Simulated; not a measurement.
**CaSnO3 (Megawite): spin-orbit coupling beyond the local functionals**

Wanted: gaps of CaSnO3 (Megawite) with and without spin-orbit coupling, with cost.

Main program and level: unnamed code; density functionals with and without spin-orbit coupling, plane waves, PAW.

## 1. The structure

It takes space group Pnma (No. 62, orthorhombic). Conventional cell: a = 5.681 Å, b = 7.906 Å, c = 5.532 Å, α = 90.00°, β = 90.00°, γ = 90.00°. Nearest to Ca lie 8 O at 2.34 to 2.79 Å. Sn has 6 O at 2.06 Å nearest. Nearest to O lie 2 Sn at 2.06 Å and 2 Ca at 2.34 to 2.41 Å. Nearest to O lie 2 Sn at 2.06 Å and 3 Ca at 2.36 to 2.79 Å. Farther neighbours and most contacts between anions are not listed.

The cell and positions come from the Crystallography Open Database and are kept as given unless a step says otherwise. The default PAW set here is soft_2. Its files were made with PBE.

## 2. HSE06, 2×2×2 mesh

This step: DFT, HSE06, plane waves, PAW.

input.yaml

```yaml
crystal:
  lattice:
    - [5.681, 0.0, 0.0]
    - [0.0, 7.906, 0.0]
    - [0.0, 0.0, 5.532]
  atoms:
    - { symbol: Ca, position: [0.0509, 0.25, 0.9869] }
    - { symbol: Ca, position: [0.9491, 0.75, 0.0131] }
    - { symbol: Ca, position: [0.4491, 0.75, 0.4869] }
    - { symbol: Ca, position: [0.5509, 0.25, 0.5131] }
    - { symbol: Sn, position: [0.5, 0.0, 0.0] }
    - { symbol: Sn, position: [0.5, 0.5, 0.0] }
    - { symbol: Sn, position: [0.0, 0.0, 0.5] }
    - { symbol: Sn, position: [0.0, 0.5, 0.5] }
    - { symbol: O, position: [0.4615, 0.25, 0.0994] }
    - { symbol: O, position: [0.5385, 0.75, 0.9006] }
    - { symbol: O, position: [0.0385, 0.75, 0.5994] }
    - { symbol: O, position: [0.9615, 0.25, 0.4006] }
    - { symbol: O, position: [0.2981, 0.0514, 0.6992] }
    - { symbol: O, position: [0.7019, 0.5514, 0.3008] }
    - { symbol: O, position: [0.2019, 0.9486, 0.1992] }
    - { symbol: O, position: [0.7981, 0.4486, 0.8008] }
    - { symbol: O, position: [0.7019, 0.9486, 0.3008] }
    - { symbol: O, position: [0.2981, 0.4486, 0.6992] }
    - { symbol: O, position: [0.7981, 0.0514, 0.8008] }
    - { symbol: O, position: [0.2019, 0.5514, 0.1992] }
kpoints:
  mp_grid: { grid: [2, 2, 2] }
  band_path:
    path:
      - [0.0, 0.0, 0.0]
      - [0.5, 0.0, 0.0]
      - [0.5, 0.5, 0.0]
      - [0.0, 0.5, 0.0]
      - [0.0, 0.0, 0.5]
      - [0.5, 0.0, 0.5]
      - [0.5, 0.5, 0.5]
      - [0.0, 0.5, 0.5]
    npoints: 1
hamiltonian:
  xc: hse06
scf:
  occupations: { method: fixed }
  n_extra_bands: 10
output:
  eigenvalues: true
```

Command:

```sh
> dft run input.yaml --threads 24 --pin off --max-ram 82944MiB --backend cuda --events-out ev --progress --plain --runs-dir out --devices 1 --max-vram 78GiB
```

Numbers of over 12 decimals in the logs are rounded to 6 here.

The program printed:

```text
scf.n_extra_bands = 10 over 84 filled bands (N_el = 168.0): the run solves 94 bands
exact exchange: scf.exx.singularity resolves to wigner_seitz, which cuts the screened interaction at the faces of the exchange supercell's Wigner-Seitz cell, so that each pair interacts once, at the shortest of its separations (the periodic images that this leaves out come, for a point-like exchange hole, to about 0.001 eV on a filled level). The cut falls within the interaction's reach, and what an exchange supercel [...]
GPUs: using 1 of 1 available (devices: 1).
Engine: dft, aarch64-unknown-linux-gnu
Pseudopotentials: kind: paw
Pseudopotential: Ca, paw, valence charge 10, recommended cutoff 420 eV (normal), Ca.paw
Pseudopotential: Sn, paw, valence charge 14, recommended cutoff 420 eV (normal), Sn.paw
Pseudopotential: O, paw, valence charge 6, recommended cutoff 420 eV (normal), O.paw
Functional definition: HSE06
  parameter a = 0.25
  parameter omega = 0.11/bohr
  exchange = pbe_x - a*pbe_x_sr(omega) + a*exact_x_sr(omega)
  correlation = pbe_c
davidson cushion auto → on  (no smearing: the cushion is to keep the highest requested band from converging to the state above it; pin scf.eigensolver.cushion to override)
[...]
Crystal: 20 atoms, lattice volume = 248.464 Å³
Basis set: ecut = 420 eV, 4871 PW (Γ)
Bands: 94, of which v1, the nominal top of the filled ones, is band 84 counted from 1 (83 counted from 0)
Symmetry: 8 space group operations
Space group: Pnma (ITA 62), of the structure as read, at distance tolerance 6.3e-5 Å
k-points: 8
Non-local potential: Ca, projectors of the file, l = 0: 3, l = 1: 2, l = 2: 2
Non-local potential: Sn, projectors of the file, l = 0: 2, l = 1: 2, l = 2: 2, l = 3: 2
Non-local potential: O, projectors of the file, l = 0: 2, l = 1: 2, l = 2: 1
PAW form: soft (Blöchl's): semilocal exchange-correlation on the pseudo side does not see the compensation charge
PAW frozen core: Ca, regenerated for the run's functional, and the local potential with it (the file was generated under x = pbe(κ = 0.804, μ = 0.219515), c = pbe(β = 0.066725))
PAW frozen core: Sn, regenerated for the run's functional, and the local potential with it (the file was generated under x = pbe(κ = 0.804, μ = 0.219515), c = pbe(β = 0.066725))
PAW frozen core: O, regenerated for the run's functional, and the local potential with it (the file was generated under x = pbe(κ = 0.804, μ = 0.219515), c = pbe(β = 0.066725))
PAW one-centre angular grid: Ca, 110 points (default); XC on 64 Gauss nodes
PAW one-centre angular grid: Sn, 590 points (default); XC on 64 Gauss nodes
PAW one-centre angular grid: O, 110 points (default); XC on 96 Gauss nodes
Initial density: superposition of atomic densities (neutral atoms: chi_scale 0, normalization atom), corrected by the library's trained network
Initial wavefunctions: pseudopotential atomic-orbital guess
[...]
Functional: x = pbe(κ = 0.804, μ = 0.219515), c = pbe(β = 0.066725), warm-up for x = pbe(κ = 0.804, μ = 0.219515) + 0.25 (exact − pbe) at short range (hse, ω = 0.207870 Å⁻¹), c = pbe(β = 0.066725); HSE06 as pw.x's `hse` composes it (authors' and Libxc's form: `xc: wpbeh`)
[...]
hybrid outer 1: dexx = +1.004e-1 eV, tail = 5.15e-4 eV
[...]
SCF 3 converged in 5 iterations: F = -38206.015558 eV  dr2 = 1.89e-8
[...]
hybrid outer 2: dexx = +1.013e-5 eV, tail = 2.32e-7 eV, Δε = 4.37e-3 eV (about 1.27e-4 eV left of the loop's levels)
[...]
Free energy (F): -38206.015556 eV
Frozen-core exchange: fock
Harris-Foulkes:  -38206.015556 eV  (|F-HF|=9.46e-10)
Internal energy: -38206.015556 eV  (E = F + TS)
E sigma→0 (E₀):  -38206.015556 eV
Fermi energy:    7.550379 eV
--- Per-component energies (eV) ---
  E_band       = -925.966768
  E_kinetic    = 3999.668817
  E_local      = -9177.213247  (includes V_loc(G=0)·N_el)
  E_nonlocal   = 696.292652
  E_hartree    = 4146.581416
  E_xc         = -2347.977256
  E_vxc        = -1749.034716  (∫ρ·V_xc dr)
  E_exx        = -498.005112  (= α·E_x^exact, valence–valence)
  E_paw        = -22067.401073  (= ΣΔE_a)
  E_vpaw       = -1992.858575  (= ΣTr[D̂ρ^β])
  E_aug_tail   = 0.029289  (compensation charges beyond the density's cutoff)
  E_ewald      = -12958.097713
  E_core_change = 0.106672  (= ΣΔE_core)
  E_smearing   = -0.000000  (= −TS)
  E_closure    = -0.000000  (closes the sum)
  Σ components = -38206.015556   (vs F -38206.015556, Δ=7.28e-12)
--- Band table (eV; the first three rows and the last of 8) ---
  k-point 0: bands = ["-32.4955", "-32.4898", "-32.4816", "-32.4766", "-14.1694", "-14.1401", "-14.1093", "-13.9816", "-13.8121", "-13.3834", "-13.3801", "-13.3799", "-13.1552", "-13.1533", "-13.1532", "-13.1227", "-13.1180", "-13.1031", "-13.0976", "-13.0933", "-13.0816", "-13.0680", "-13.0642", "-13.0607", "-12.5573", "-12.5389", "-12.4632", "-12.1972", "-12.1928", "-12.1617", "-12.1488", "-12.1238", "-12.0876", "- [...]
  k-point 1: bands = ["-32.4889", "-32.4889", "-32.4827", "-32.4827", "-14.0545", "-14.0545", "-13.8367", "-13.8367", "-13.7965", "-13.7965", "-13.5839", "-13.5839", "-13.1360", "-13.1360", "-13.1160", "-13.1160", "-13.1137", "-13.1137", "-13.0956", "-13.0956", "-13.0915", "-13.0915", "-13.0760", "-13.0760", "-12.5141", "-12.5141", "-12.3885", "-12.3885", "-12.3731", "-12.3731", "-12.1738", "-12.1738", "-12.1020", "- [...]
  k-point 2: bands = ["-32.4927", "-32.4927", "-32.4791", "-32.4791", "-14.1227", "-14.1227", "-13.9870", "-13.9870", "-13.7213", "-13.7213", "-13.3818", "-13.3818", "-13.1443", "-13.1443", "-13.1273", "-13.1273", "-13.1202", "-13.1202", "-13.1035", "-13.1035", "-13.0876", "-13.0876", "-13.0630", "-13.0630", "-12.4898", "-12.4898", "-12.3526", "-12.3526", "-12.2809", "-12.2809", "-12.0957", "-12.0957", "-12.0906", "- [...]
  k-point 7: bands = ["-32.4857", "-32.4857", "-32.4857", "-32.4857", "-13.9978", "-13.9978", "-13.9978", "-13.9978", "-13.6603", "-13.6603", "-13.6603", "-13.6603", "-13.1264", "-13.1264", "-13.1264", "-13.1264", "-13.0997", "-13.0997", "-13.0997", "-13.0997", "-13.0809", "-13.0809", "-13.0809", "-13.0809", "-12.5105", "-12.5105", "-12.5105", "-12.5105", "-12.2511", "-12.2511", "-12.2511", "-12.2511", "-12.0474", "- [...]
```

Elapsed: 9.4 s, on 1 × NVIDIA GB200 (shared by 2 runs) with 24 threads of Arm Neoverse V2, shared host; peak memory 1.6 GiB; 59 s of CPU time.

Numbers from this step:

| Quantity | Value |
| --- | --- |
| gap | 4.167 eV |
| valence top at | U |
| conduction bottom at | Γ |
| least direct gap | 4.257 eV |
| exact-exchange fraction | 0.25 |

The gap is indirect, with the least direct gap 0.09 eV higher.

## 3. HSE06+SOC, 2×2×2 mesh

Spin-orbit coupling can split or shift the edges; a non-collinear run measures by how much.

This step: DFT, HSE06 with spin-orbit coupling, plane waves, PAW.

input.yaml: that of step 2 with these lines changed.

```diff
@@ -43,3 +43,6 @@
   occupations: { method: fixed }
-  n_extra_bands: 10
+  n_extra_bands: 20
+magnetization:
+  noncollinear: true
+  spin_orbit: true
 output:
```

The program printed:

```text
[...]
GPUs: using 1 of 1 available (devices: 1).
[...]
non-collinear run that drives no moment, with spin-orbit: no starting moment large enough to seed its density (crystal.atoms[].spin), no starting occupations that ask for one, no magnetisation constraint and no magnetic field, so the semilocal B_xc is pinned to zero
[...]
Crystal: 20 atoms, lattice volume = 248.464 Å³
Basis set: ecut = 420 eV, 4871 PW (Γ)
Bands: 188, of which v1, the nominal top of the filled ones, is band 168 counted from 1 (167 counted from 0)
Symmetry: 8 space group operations + 8 with time reversal
[...]
k-points: 8
Projection manifold: j_resolved (fully-relativistic pseudo-atomic orbitals)
[...]
hybrid outer 1: dexx = +9.934e-2 eV, tail = 4.07e-4 eV
[...]
SCF 3 converged in 5 iterations: F = -38197.511728 eV  dr2 = 1.94e-8
[...]
```

It took 28 s on 1 × NVIDIA GB200 (shared by 2 runs) with 24 threads; peak memory 3.1 GiB.

Numbers from this step:

```
gap                     : 4.170 eV
valence top at          : U
conduction bottom at    : Γ
least direct gap        : 4.258 eV
exact-exchange fraction : 0.25
```

The gap is that of HSE06.

## 4. Together

Times are wall times on 1 × NVIDIA GB200 (shared by 2 runs) with 24 threads of Arm Neoverse V2, shared host, good to a factor of about two.

```
level  gap (eV)  with coupling (eV)  change (eV)   time  with coupling
HSE06      4.17                4.17       +0.002  9.4 s           28 s
```

## 5. Summary of results

| Quantity | Value |
| --- | --- |
| HSE06 | 4.17 eV |
| HSE06+SOC | 4.17 eV |

What this shows: Spin-orbit coupling changes the gap by +0.002 eV and the least direct gap by +0.001 eV.

[Paths, hosts, dates, memory and timing lines, banners, echoed tables and standing remarks are left out of the program output.]

[Logs are printed without paths, hosts, clocks, repeated set-up lines and the standing remarks that a program may print on its own settings, such as how far it seeks lower states.]

[Runs of the session that timed out or met a known fault of the program may be left out.]

[Cells called generated may have been cut or substituted from an entry of the Crystallography Open Database or the Materials Project.]

[Hosts, paths, dates, database ids (printed as entryN), source tags and the programs' standing remarks are cut or masked in the printed files.]
